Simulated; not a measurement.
## The hydrogen on a lattice site H_F in NaF (Fm-3m) at charge +1

Aim: the structure, spin and electronic states of H_F in NaF (Fm-3m) with charge +1. The model is a cell of 54 host atoms with 1 F taken out and 1 H put in.

Method: plane-wave PAW DFT, PBEsol; relaxation and single points of a defect supercell at fixed charge in a uniform background.

**1. The structure**

The cell holds 54 atoms: 27 Na, 26 F and 1 H. Cell: a = 9.817 Å, b = 9.817 Å, c = 9.817 Å, α = 60.0°, β = 60.0°, γ = 60.0°. It derives from NaF (space group Fm-3m). Nearest the centre at fractional (0.500, 0.500, 0.500): H28 at 0.00 Å, Na51 at 2.31 Å, Na47 at 2.31 Å, Na35 at 2.31 Å, Na45 at 2.31 Å, Na29 at 2.31 Å, Na33 at 2.31 Å, F30 at 3.27 Å. The cell carries charge +1.

Structure file:

```xyz
54
Lattice="0.0000 6.9417 6.9417 6.9417 0.0000 6.9417 6.9417 6.9417 0.0000" Properties=species:S:1:pos:R:3 pbc="T T T"
Na    0.0000    0.0000    0.0000
F     2.3139    2.3139    2.3139
Na    2.3139    2.3139    0.0000
F     4.6278    4.6278    2.3139
Na    4.6278    4.6278    0.0000
F     6.9417    6.9417    2.3139
Na    2.3139    0.0000    2.3139
F     4.6278    2.3139    4.6278
Na    4.6278    2.3139    2.3139
F     6.9417    4.6278    4.6278
Na    6.9417    4.6278    2.3139
F     9.2556    6.9417    4.6278
Na    4.6278    0.0000    4.6278
F     6.9417    2.3139    6.9417
Na    6.9417    2.3139    4.6278
F     9.2556    4.6278    6.9417
Na    9.2556    4.6278    4.6278
F    11.5695    6.9417    6.9417
Na    0.0000    2.3139    2.3139
F     2.3139    4.6278    4.6278
Na    2.3139    4.6278    2.3139
F     4.6278    6.9417    4.6278
Na    4.6278    6.9417    2.3139
F     6.9417    9.2556    4.6278
Na    2.3139    2.3139    4.6278
F     4.6278    4.6278    6.9417
Na    4.6278    4.6278    4.6278
H     6.9417    6.9417    6.9417
Na    6.9417    6.9417    4.6278
F     9.2556    9.2556    6.9417
Na    4.6278    2.3139    6.9417
F     6.9417    4.6278    9.2556
Na    6.9417    4.6278    6.9417
F     9.2556    6.9417    9.2556
Na    9.2556    6.9417    6.9417
F    11.5695    9.2556    9.2556
Na    0.0000    4.6278    4.6278
F     2.3139    6.9417    6.9417
Na    2.3139    6.9417    4.6278
F     4.6278    9.2556    6.9417
Na    4.6278    9.2556    4.6278
F     6.9417   11.5695    6.9417
Na    2.3139    4.6278    6.9417
F     4.6278    6.9417    9.2556
Na    4.6278    6.9417    6.9417
F     6.9417    9.2556    9.2556
Na    6.9417    9.2556    6.9417
F     9.2556   11.5695    9.2556
Na    4.6278    4.6278    9.2556
F     6.9417    6.9417   11.5695
Na    6.9417    6.9417    9.2556
F     9.2556    9.2556   11.5695
Na    9.2556    9.2556    9.2556
F    11.5695   11.5695   11.5695
```

Screening for the image-charge correction: ε∞ = 1.89, ε0 = 5.29, from a response run on this crystal (DFPT, PBEsol) at that run's own cell.

The cell's shortest repeat is 9.8 Å.

The total moment is held at 1 μB.

**2. Relaxation, PBEsol**

Each atom starts 0.05 Å or so off its site in a random direction: a symmetric start keeps its symmetry, and would miss off-centre moves and Jahn–Teller distortions. Forces are taken at the zone centre alone. The cell holds 1 electron fewer than the neutral one, with a uniform background that keeps it neutral on the whole. The electron count is odd, so at least one spin is unpaired; this run locks the moment at 1 μB.

qp1_M1.relax_smeared/input.yaml

```yaml
crystal:
  lattice:
    - [0.0, 2.31390777, 2.31390777]
    - [2.31390777, 0.0, 2.31390777]
    - [2.31390777, 2.31390777, 0.0]
  atoms:
    - { symbol: Na, position: [0.0, 0.0, 0.0] }
    - { symbol: F, position: [0.5, 0.5, 0.5] }
  supercell: [3, 3, 3]
  defects: [{ substitution: { at: 27, symbol: H } }]
total_charge: 1
basis:
  ecutwfc: 420
  xc_grid: 2
hamiltonian:
  xc: pbesol
  pseudopotentials: { kind: paw, paw: { folder: soft_1 }, xc_functional: pbe }
kpoints:
  mp_grid: { grid: [1, 1, 1] }
magnetization:
  spin_polarized: true
  initial_magnetization: 1
  spin_locking: { lock_magnetization: hard }
scf:
  occupations: { method: fermi_dirac, width: 0.01 }
  max_iter: 80
output:
  forces: true
  charged_corrections: { epsilon: 1.89, static_epsilon: 5.29 }
relax:
  f_tol: 0.01
  max_steps: 80
  random_displacement: { amplitude: 0.05, seed: 7057 }
checkpoint:
  write: "../qp1_M1.relax_smeared.run"
  compress: false
  write_wavefunctions: true
  write_every: 100000
```

The run is started by

```
$ dft run input.yaml --threads 4 --pin off --max-ram 7536MiB --backend cpu --events-out ev --progress --plain --runs-dir out
```

Numbers of over 12 decimals in the logs are rounded to 6 here.

Log:

```text
[... repeated set-up lines and file paths are left out, and long positions are rounded to six places ...]
Engine: dft, aarch64-unknown-linux-gnu
Pseudopotentials: kind: paw
Pseudopotential: Na, paw, valence charge 9, recommended cutoff 420 eV (normal), soft_1/Na.paw
Pseudopotential: F, paw, valence charge 7, recommended cutoff 420 eV (normal), soft_1/F.paw
Pseudopotential: H, paw, valence charge 1, recommended cutoff 420 eV (normal), soft_1/H.paw
Functional definition: PBEsol
  exchange = pbesol_x
  correlation = pbesol_c
Crystal: 54 atoms, lattice volume = 669.009 Å³
Basis set: ecut = 420 eV, 13107 PW (Γ), exchange–correlation on 144×144×144 points (8 copies of the dense FFT grid, shifted against one another)
Bands: 267, of which v1, the nominal top of the filled ones, is band 213 counted from 1 (212 counted from 0)
Symmetry: 1 space group operations
k-points: 1
Non-local potential: Na, projectors of the file, l = 0: 3, l = 1: 2, l = 2: 1
Non-local potential: F, projectors of the file, l = 0: 2, l = 1: 2, l = 2: 1
Non-local potential: H, projectors of the file, l = 0: 2, l = 1: 1
PAW form: soft (Blöchl's): semilocal exchange-correlation on the pseudo side does not see the compensation charge
PAW frozen core: Na, regenerated for the run's functional, and the local potential with it (the file was generated under x = pbe(κ = 0.804, μ = 0.219515), c = pbe(β = 0.066725))
PAW frozen core: F, regenerated for the run's functional, and the local potential with it (the file was generated under x = pbe(κ = 0.804, μ = 0.219515), c = pbe(β = 0.066725))
PAW one-centre angular grid: Na, 110 points (default); XC on 64 Gauss nodes
PAW one-centre angular grid: F, 110 points (default); XC on 64 Gauss nodes
PAW one-centre angular grid: H, 110 points (default); XC on 64 Gauss nodes
Initial density: superposition of atomic densities (chi_scale 0.1, normalization cell, long waves kept (reshape's long-wave potential 0.45 eV rms))
Starting moments: Σ|m| = 1 μB on 54 of 54 sites
Initial wavefunctions: pseudopotential atomic-orbital guess
Functional: x = pbesol(κ = 0.804, μ = 0.123457), c = pbesol(β = 0.046)
SCF iter   1: F=—  HF=-60824.738254 eV  |F-HF|=—  |Δ(HF+E_count)|=         —  Δρ=1.11e-1 (↑1.06e-1 ↓1.11e-1)  dr2=2.36e2  dr2_m=1.76e-1  M=1.000 μB ∫|m|=1.057 μB  β_m=0.30  ethr=3.10e-3  ⟨swp⟩=5.0  Hψ=1784  notcnv=0  defer=61
preconditioner: auto → Resta (q_TF=auto, 2.530 Å⁻¹)  ε∞=3.1  [insulator: Δε(μ)=0.036 eV  Ē_g=14.234 eV  σ=0.010 eV  W_gap=0.71  n_scr=168 (ndim 8)  ℏωp=20.8 eV  f_vac=0.000  D(μ)=27.41/eV (n_scr^D=258)  ε∞_Penn≈3.1]
spin=Collinear: Resta preconditioning applied to the charge; magnetization (m = ρ↑ − ρ↓) channel mixes plain (no charge-response kernel on spin).
SCF iter   2: F=—  HF=-60761.972047 eV  |F-HF|=—  |Δ(HF+E_count)|=    6.28e1  Δρ=4.56e-2 (↑4.15e-2 ↓4.56e-2)  dr2=4.49e1  dr2_m=1.45e-1  M=1.000 μB ∫|m|=1.052 μB  β_m=0.38  ethr=3.10e-3  ⟨swp⟩=3.0  Hψ=1037  notcnv=0  defer=100
SCF iter   3: F=—  HF=-60748.163904 eV  |F-HF|=—  |Δ(HF+E_count)|=    1.38e1  Δρ=2.30e-2 (↑1.91e-2 ↓2.30e-2)  dr2=1.19e1  dr2_m=1.74e-1  M=1.000 μB ∫|m|=1.073 μB  β_m=0.55  ethr=3.10e-3  ⟨swp⟩=3.0  Hψ=1002  notcnv=0  defer=100
SCF iter   4: F=—  HF=-60745.973379 eV  |F-HF|=—  |Δ(HF+E_count)|=    2.19e0  Δρ=1.96e-2 (↑1.01e-2 ↓1.96e-2)  dr2=4.88e0  dr2_m=4.05e-1  M=1.000 μB ∫|m|=1.159 μB  β_m=0.57  ethr=2.81e-3  ⟨swp⟩=2.0  Hψ=788  notcnv=0  defer=100
SCF iter   5: F=—  HF=-60745.375329 eV  |F-HF|=—  |Δ(HF+E_count)|=   5.98e-1  Δρ=1.12e-2 (↑4.94e-3 ↓1.12e-2)  dr2=1.88e0  dr2_m=1.65e-1  M=1.000 μB ∫|m|=1.122 μB  β_m=0.79  ethr=1.15e-3  ⟨swp⟩=2.5  Hψ=614  notcnv=0  defer=100
SCF iter   6: F=—  HF=-60745.343034 eV  |F-HF|=—  |Δ(HF+E_count)|=   3.23e-2  Δρ=4.84e-3 (↑2.88e-3 ↓4.84e-3)  dr2=6.78e-1  dr2_m=1.53e-2  M=1.000 μB ∫|m|=1.062 μB  β_m=0.78  ethr=4.43e-4  ⟨swp⟩=2.5  Hψ=617  notcnv=0  defer=100
SCF iter   7: F=—  HF=-60745.286134 eV  |F-HF|=—  |Δ(HF+E_count)|=   5.69e-2  Δρ=2.30e-3 (↑1.51e-3 ↓2.30e-3)  dr2=3.28e-1  dr2_m=3.42e-3  M=1.000 μB ∫|m|=1.049 μB  β_m=0.79  ethr=1.59e-4  ⟨swp⟩=3.0  Hψ=645  notcnv=0  defer=100
SCF iter   8: F=—  HF=-60745.239106 eV  |F-HF|=—  |Δ(HF+E_count)|=   4.70e-2  Δρ=1.36e-3 (↑7.76e-4 ↓1.36e-3)  dr2=1.43e-1  dr2_m=8.91e-4  M=1.000 μB ∫|m|=1.043 μB  β_m=0.88  ethr=7.71e-5  ⟨swp⟩=3.0  Hψ=608  notcnv=0  defer=100
SCF iter   9: F=—  HF=-60745.397083 eV  |F-HF|=—  |Δ(HF+E_count)|=   1.58e-1  Δρ=1.71e-2 (↑7.56e-4 ↓1.71e-2)  dr2=4.59e0  dr2_m=4.41e-1  M=1.000 μB ∫|m|=1.205 μB  β_m=0.54  ethr=3.36e-5  ⟨swp⟩=3.0  Hψ=980  notcnv=0  defer=100  recentre
SCF iter  10: F=—  HF=-60745.243579 eV  |F-HF|=—  |Δ(HF+E_count)|=   1.54e-1  Δρ=1.37e-2 (↑5.04e-4 ↓1.37e-2)  dr2=3.01e0  dr2_m=2.88e-1  M=1.000 μB ∫|m|=1.141 μB  β_m=0.77  ethr=3.36e-5  ⟨swp⟩=3.0  Hψ=608  notcnv=0  defer=100
SCF iter  11: F=—  HF=-60745.228287 eV  |F-HF|=—  |Δ(HF+E_count)|=   1.53e-2  Δρ=4.55e-3 (↑8.28e-4 ↓4.55e-3)  dr2=1.69e-1  dr2_m=2.92e-2  M=1.000 μB ∫|m|=1.047 μB  β_m=0.70  ethr=3.36e-5  ⟨swp⟩=3.0  Hψ=698  notcnv=0  defer=100
SCF iter  12: F=—  HF=-60745.250708 eV  |F-HF|=—  |Δ(HF+E_count)|=   2.24e-2  Δρ=3.62e-3 (↑7.87e-4 ↓3.62e-3)  dr2=2.32e-1  dr2_m=1.65e-2  M=1.000 μB ∫|m|=1.061 μB  β_m=0.53  ethr=3.36e-5  ⟨swp⟩=3.0  Hψ=622  notcnv=0  defer=100
SCF iter  13: F=—  HF=-60745.239569 eV  |F-HF|=—  |Δ(HF+E_count)|=   1.11e-2  Δρ=3.47e-3 (↑2.70e-4 ↓3.47e-3)  dr2=2.06e-1  dr2_m=1.76e-2  M=1.000 μB ∫|m|=1.062 μB  β_m=0.66  ethr=3.36e-5  ⟨swp⟩=2.0  Hψ=622  notcnv=0  defer=100
SCF iter  14: F=—  HF=-60745.228381 eV  |F-HF|=—  |Δ(HF+E_count)|=   1.12e-2  Δρ=3.00e-3 (↑1.03e-4 ↓3.00e-3)  dr2=1.49e-1  dr2_m=1.35e-2  M=1.000 μB ∫|m|=1.057 μB  β_m=0.80  ethr=3.36e-5  ⟨swp⟩=2.0  Hψ=442  notcnv=0  defer=100
SCF iter  15: F=—  HF=-60745.227170 eV  |F-HF|=—  |Δ(HF+E_count)|=   1.21e-3  Δρ=6.68e-3 (↑1.90e-4 ↓6.68e-3)  dr2=6.54e-1  dr2_m=6.78e-2  M=1.000 μB ∫|m|=1.047 μB  β_m=0.52  ethr=3.36e-5  ⟨swp⟩=3.0  Hψ=528  notcnv=0  defer=100  recentre
SCF iter  16: F=—  HF=-60745.221238 eV  |F-HF|=—  |Δ(HF+E_count)|=   5.93e-3  Δρ=4.21e-4 (↑9.14e-5 ↓4.21e-4)  dr2=1.67e-3  dr2_m=2.39e-4  M=1.000 μB ∫|m|=1.040 μB  β_m=0.45  ethr=3.36e-5  ⟨swp⟩=1.5  Hψ=528  notcnv=0  defer=100
SCF iter  17: F=—  HF=-60745.222674 eV  |F-HF|=—  |Δ(HF+E_count)|=   1.44e-3  Δρ=1.19e-3 (↑4.50e-5 ↓1.19e-3)  dr2=2.25e-2  dr2_m=2.16e-3  M=1.000 μB ∫|m|=1.042 μB  β_m=0.45  ethr=3.92e-7  ⟨swp⟩=2.0  Hψ=563  notcnv=0  defer=100
[...]
relax step   3: F+E_penalty+E_count = -60746.10102254 eV  Δ(F+E_penalty+E_count) = -1.324e-1 eV  max|allowed force component| = 5.669e-1 eV/Å  Δτ_max = 0.1390 Å  (7 SCF iters, dr2 threshold 1.62e-5 eV, accepted)
relax step   4: F+E_penalty+E_count = -60746.24231053 eV  Δ(F+E_penalty+E_count) = -1.413e-1 eV  max|allowed force component| = 3.110e-2 eV/Å  Δτ_max = 0.0618 Å  (5 SCF iters, dr2 threshold 9.15e-5 eV, accepted)
relax step   5: F+E_penalty+E_count = -60746.24231590 eV  Δ(F+E_penalty+E_count) = -5.379e-6 eV  max|allowed force component| = 3.163e-2 eV/Å  Δτ_max = 0.0000 Å  (4 SCF iters, accepted)
SCF iter   1: F=—  HF=-60746.238273 eV  |F-HF|=—  |Δ(HF+E_count)|=         —  Δρ=6.96e-4 (↑6.78e-4 ↓6.96e-4)  dr2=5.63e-3  dr2_m=6.25e-4  M=1.000 μB ∫|m|=1.031 μB  β_m=0.30  ethr=2.04e-5  ⟨swp⟩=6.0  Hψ=1173  notcnv=0  defer=96
SCF iter   2: F=—  HF=-60746.241025 eV  |F-HF|=—  |Δ(HF+E_count)|=   2.75e-3  Δρ=4.96e-4 (↑4.92e-4 ↓4.96e-4)  dr2=2.94e-3  dr2_m=3.29e-4  M=1.000 μB ∫|m|=1.030 μB  β_m=0.65  ethr=1.32e-6  ⟨swp⟩=2.5  Hψ=701  notcnv=0  defer=96
SCF iter   3: F=—  HF=-60746.243197 eV  |F-HF|=—  |Δ(HF+E_count)|=   2.17e-3  Δρ=6.74e-5 (↑6.74e-5 ↓6.10e-5)  dr2=6.17e-5  dr2_m=1.75e-6  M=1.000 μB ∫|m|=1.030 μB  β_m=0.62  ethr=6.92e-7  ⟨swp⟩=3.0  Hψ=969  notcnv=0  defer=96
SCF iter   4: F=—  HF=-60746.244288 eV  |F-HF|=—  |Δ(HF+E_count)|=   1.09e-3  Δρ=2.66e-5 (↑2.43e-5 ↓2.66e-5)  dr2=1.03e-5  dr2_m=4.95e-7  M=1.000 μB ∫|m|=1.030 μB  β_m=0.64  ethr=1.45e-8  ⟨swp⟩=2.0  Hψ=810  notcnv=0  defer=96
SCF iter   5: F=—  HF=-60746.244290 eV  |F-HF|=—  |Δ(HF+E_count)|=   2.01e-6  Δρ=8.40e-6 (↑8.12e-6 ↓8.40e-6)  dr2=1.74e-6  dr2_m=1.19e-7  M=1.000 μB ∫|m|=1.030 μB  β_m=0.79  ethr=2.42e-9  ⟨swp⟩=2.0  Hψ=615  notcnv=0  defer=96
SCF iter   6: F=—  HF=-60746.244291 eV  |F-HF|=—  |Δ(HF+E_count)|=   8.64e-7  Δρ=3.54e-6 (↑2.31e-6 ↓3.54e-6)  dr2=2.73e-7  dr2_m=1.48e-8  M=1.000 μB ∫|m|=1.030 μB  β_m=0.80  ethr=4.10e-10  ⟨swp⟩=2.0  Hψ=670  notcnv=0  defer=96
iter 7 did not close the SCF: its close was put off for a magnetic moment that had not settled (scf_convergence_deferred on its scf_iter line)
SCF iter   7: F=-60746.244291 eV  HF=-60746.244291 eV  |F-HF|=1.21e-8  |Δ(HF+E_count)|=   9.94e-8  Δρ=2.20e-6 (↑1.90e-6 ↓2.20e-6)  dr2=9.08e-8  dr2_m=5.38e-9  M=1.000 μB ∫|m|=1.030 μB  β_m=0.78  ethr=2.35e-11  ⟨swp⟩=4.0  Hψ=1426  notcnv=0
SCF iter   8: F=-60746.244291 eV  HF=-60746.244291 eV  |F-HF|=6.91e-9  |Δ(HF+E_count)|=   5.74e-8  Δρ=6.47e-7 (↑5.05e-7 ↓6.47e-7)  dr2=9.78e-9  dr2_m=1.12e-9  M=1.000 μB ∫|m|=1.030 μB  ethr=2.14e-11  ⟨swp⟩=2.0  Hψ=1363  notcnv=0
SCF 6 converged in 8 iterations: F = -60746.244291 eV  dr2 = 9.78e-9
relax step   6: F+E_penalty+E_count = -60746.24429103 eV  Δ(F+E_penalty+E_count) = -1.975e-3 eV  max|allowed force component| = 4.543e-3 eV/Å  Δτ_max = 0.0184 Å  (8 SCF iters, accepted)
NSCF: frozen V_eff on 1 k-points
the band table was solved once a step of the walk had ended and its energy, with any forces and stress, was formed, with the checks that follow a solve (1961 applications of the Hamiltonian). They found nothing against the state; [...]
SCF converged after 8 iterations
Stability checked in part: among states of this total moment the steps that led to this state did not find it unstable. No probe was made; neither looks for a lower state of another moment (fixed_total_moment; see scf.lower_state_search)
Magnetization: 1.0000 μB (213.0000 up, 212.0000 down)
Absolute magnetization: 1.0306 μB (∫|ρ↑−ρ↓|, with the PAW one-centre terms)
Spin contamination: 0.0013 ħ² per cell (⟨S²⟩ above its minimum at these occupations)
Per-site moments (μB) at R_I (Å): [(2.9535697100402174e-5, 0.936437), (-1.5347918718015117e-5, 0.952871), (0.000114139, 0.952919), [... 51 left out ...]
Free energy (F): -60746.244291 eV
Harris-Foulkes:  -60746.244291 eV  (|F-HF|=6.91e-9)
Internal energy: -60746.244291 eV  (E = F + TS)
E sigma→0 (E₀):  -60746.244291 eV
Fermi energy:    1.875445 (↑ 4.026828, ↓ 1.872570) eV
--- Per-component energies (eV) ---
  E_band       = -6293.343376
  E_kinetic    = 8234.740957
  E_local      = -50155.046825  (includes V_loc(G=0)·N_el)
  E_nonlocal   = 9803.312910
  E_hartree    = 17098.541232
  E_xc         = -2987.138083
  E_vxc        = -3858.237306  (∫ρ·V_xc dr)
  E_paw        = -12799.289940  (= ΣΔE_a)
  E_vpaw       = -4515.218747  (= ΣTr[D̂ρ^β])
  E_aug_tail   = 0.018721  (compensation charges beyond the density's cutoff)
  E_ewald      = -29943.963504
  E_core_change = 2.580242  (= ΣΔE_core)
  E_smearing   = -0.000000  (= −TS)
  E_closure    = 0.000000  (closes the sum)
  E_deformation_potential = 12.793913  (in the stress; not in F)
  Σ components = -60746.244291   (vs F -60746.244291, Δ=0.00e0)
--- Forces (eV/Å), atoms counted from 1 ---
  atom   1  Na    -0.00071171     0.00111618     0.00124908
  atom   2  F     -0.00011999     0.00175223    -0.00020510
  [... 7 atoms left out ...]
  atom  10  F      0.00051586     0.00016585     0.00014378
  [... 11 atoms left out ...]
  atom  22  F     -0.00093014     0.00076541    -0.00062608
  [... 3 atoms left out ...]
  atom  26  F     -0.00000980     0.00045608    -0.00024938
  [... 1 atom left out ...]
  atom  28  H      0.00006886    -0.00185589     0.00028264
  atom  29  Na    -0.00018752     0.00005821     0.00250311
  [... 3 atoms left out ...]
  atom  33  Na    -0.00108919     0.00178343     0.00061654
  [... 1 atom left out ...]
  atom  35  Na    -0.00092859     0.00066655    -0.00064399
  [... 9 atoms left out ...]
  atom  45  Na     0.00454322     0.00086323     0.00088575
  [... 1 atom left out ...]
  atom  47  Na    -0.00050332    -0.00307958     0.00003934
  [... 3 atoms left out ...]
  atom  51  Na    -0.00104322     0.00108032    -0.00155877
  [... 3 atoms left out ...]
  max |Σ_I F_I| component: 7.95e-6 eV/Å
--- Charged-cell corrections in eV (Makov–Payne, q = +1.000 e, ε = 5.290) ---
  F (periodic)     = -60746.244291  (uncorrected; the corrections below are reported, never added to it)
  E_corr1          = +0.449464  (monopole, q²α_M/2εL)
  F Makov-Payne    = -60745.794827  (F + E_corr1; no measured alignment; for a localised charge, not one spread in a band: unchecked)
  no potential alignment in this run, which stands beside a crystal: run the host's input off dft write-host-input, and read the two finished runs by dft place-levels (neither reads a slab, a wire or a sheet, whose cell leaves a vacuum)
--- Band table (eV) ---
  k-point 0 ↑: bands = ["-46.1245", "-46.1229", "-46.1226", "-46.1224", [... 259 left out ...] "14.8550", "14.8553", "15.0438", "15.9163"]
  k-point 0 ↓: bands = ["-46.1224", "-46.1209", "-46.1206", "-46.1204", [... 259 left out ...] "14.8594", "14.8597", "15.0241", "15.9813"]
--- Relaxed structure (6 steps of the walk, 6 accepted, 0 SCFs on fresh bases) ---
  F+E_penalty+E_count = -60746.24429103 eV   max|allowed force component| = 4.543e-3 eV/Å
  atoms:
    - { symbol: Na, position: [-0.000664, 0.000321, -3.7181385304469085e-5] }
    - { symbol: F, position: [0.165694, 0.166858, 0.166263] }
    [... 7 atoms left out ...]
    - { symbol: F, position: [0.172649, 0.500379, 0.499919] }
    [... 11 atoms left out ...]
    - { symbol: F, position: [0.499311, 0.173804, 0.499875] }
    [... 3 atoms left out ...]
    - { symbol: F, position: [0.499340, 0.500402, 0.173192] }
    [... 1 atom left out ...]
    - { symbol: H, position: [0.499787, 0.499706, 0.500398] }
    - { symbol: Na, position: [0.318390, 0.319516, 0.680821] }
    [... 3 atoms left out ...]
    - { symbol: Na, position: [0.318485, 0.681197, 0.319114] }
    [... 1 atom left out ...]
    - { symbol: Na, position: [0.318447, 0.681267, 0.680740] }
    [... 9 atoms left out ...]
    - { symbol: Na, position: [0.680238, 0.319461, 0.318951] }
    [... 1 atom left out ...]
    - { symbol: Na, position: [0.680288, 0.319433, 0.680858] }
    [... 3 atoms left out ...]
    - { symbol: Na, position: [0.680109, 0.681280, 0.319040] }
    [... 3 atoms left out ...]
```

Elapsed: 50 s, on 4 threads of Arm Neoverse V2, shared host; peak memory 1.4 GiB; 3.2 min of CPU time.

Step by step:

| step | energy less that of the first step (eV) | largest force component (eV/Å) |
| --- | --- | --- |
| 1 | 0.0000 | 0.9548 |
| 2 | -0.7464 | 0.5094 |
| 3 | -0.8788 | 0.5669 |
| 4 | -1.0201 | 0.0311 |
| 5 | -1.0201 | 0.0316 |
| 6 | -1.0221 | 0.0045 |

The atoms that moved most (Å, from the sites as typed, ahead of the random displacement, the mean shift of all atoms taken out):

```csv
atom,dx,dy,dz,length
Na47,0.000,0.198,0.000,0.198
Na45,-0.198,0.000,0.000,0.198
Na29,0.000,0.000,-0.198,0.198
Na35,0.197,0.000,0.000,0.197
Na51,0.000,-0.001,0.197,0.197
Na33,0.000,-0.197,0.000,0.197
F24,0.000,-0.047,0.047,0.066
F46,0.000,-0.047,-0.047,0.066
```

The largest force component ends at 0.0045 eV/Å, within the tolerance of 0.01 eV/Å. The energy fell by 1.02 eV, counted from the randomly displaced start.

Neighbours of H28 at the end:

```csv
atom,distance (Å)
Na47,2.506
Na29,2.510
Na45,2.511
Na51,2.512
Na35,2.512
Na33,2.517
F24,3.200
F40,3.202
F30,3.203
F46,3.203
F22,3.204
F44,3.207
F12,3.207
F34,3.209
F10,3.211
F26,3.211
```

(Part 1 of 3 ends here.)

[Logs are printed without paths, hosts, clocks, repeated set-up lines and the standing remarks that a program may print on its own settings, such as how far it seeks lower states.]

[Hosts, paths, dates, database ids (printed as entryN), source tags and the programs' standing remarks are cut or masked in the printed files.]

[A defect's name tells the site on which it was built; relaxed atoms can leave that site.]

[For some hosts the program warned that the k-mesh of the response run may be too coarse for force constants and the static dielectric constant; such warnings are not shown here.]
